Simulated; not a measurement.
An input for the program (FeS2 (Marcasite)):

```yaml
crystal:
  lattice:
    - [4.4446, 0.0, 0.0]
    - [0.0, 5.4246, 0.0]
    - [0.0, 0.0, 3.3864]
  atoms:
    - { symbol: Fe, position: [0.0, 0.0, 0.0] }
    - { symbol: Fe, position: [0.5, 0.5, 0.5] }
    - { symbol: S, position: [0.2004, 0.3787, 0.0] }
    - { symbol: S, position: [0.7996, 0.6213, 0.0] }
    - { symbol: S, position: [0.7004, 0.1213, 0.5] }
    - { symbol: S, position: [0.2996, 0.8787, 0.5] }
kpoints:
  mp_grid: { grid: [6, 4, 8] }
  band_path:
    path:
      - [[0.0, 0.0, 0.0], [0.5, 0.0, 0.0], [0.5, 0.5, 0.0], [0.0, 0.5, 0.0], [0.0, 0.0, 0.0], [0.0, 0.0, 0.5], [0.5, 0.0, 0.5], [0.5, 0.5, 0.5], [0.0, 0.5, 0.5], [0.0, 0.0, 0.5]]
      - [[0.5, 0.0, 0.0], [0.5, 0.0, 0.5]]
      - [[0.0, 0.5, 0.0], [0.0, 0.5, 0.5]]
      - [[0.5, 0.5, 0.0], [0.5, 0.5, 0.5]]
    npoints: 10
hamiltonian:
  xc: pbe
scf:
  occupations: { method: fermi_dirac, width: 0.02 }
  n_extra_bands: 6
output:
  eigenvalues: true
  write_density: true
  write_potential: true
  elf: true
  volumetric_format: npy
```

```sh
dft run input.yaml --threads 3 --pin off --max-ram 92160MiB --backend cuda --events-out ev --progress --plain --runs-dir out --devices 1 --max-vram 13GiB
```

Q: How long will it take on 1 × NVIDIA H100 80GB HBM3 (shared by 6 runs) with 3 threads of AMD EPYC 7R13 (Zen 3), shared host, and how much memory?

It took 16 s; on shared hardware allow 8 s to 32 s. Peak host memory was 0.99 GiB. The sizes that set the cost: 1607 plane waves a state, 60 irreducible k points and 6 SCF cycles.

[Paths, hosts, dates, memory and timing lines, banners, echoed tables and standing remarks are left out of the program output.]

[Logs are printed without paths, hosts, clocks, repeated set-up lines and the standing remarks that a program may print on its own settings, such as how far it seeks lower states.]

[Runs of the session that timed out or met a known fault of the program may be left out.]

[Cells called generated may have been cut or substituted from an entry of the Crystallography Open Database or the Materials Project.]

[Hosts, paths, dates, database ids (printed as entryN), source tags and the programs' standing remarks are cut or masked in the printed files.]
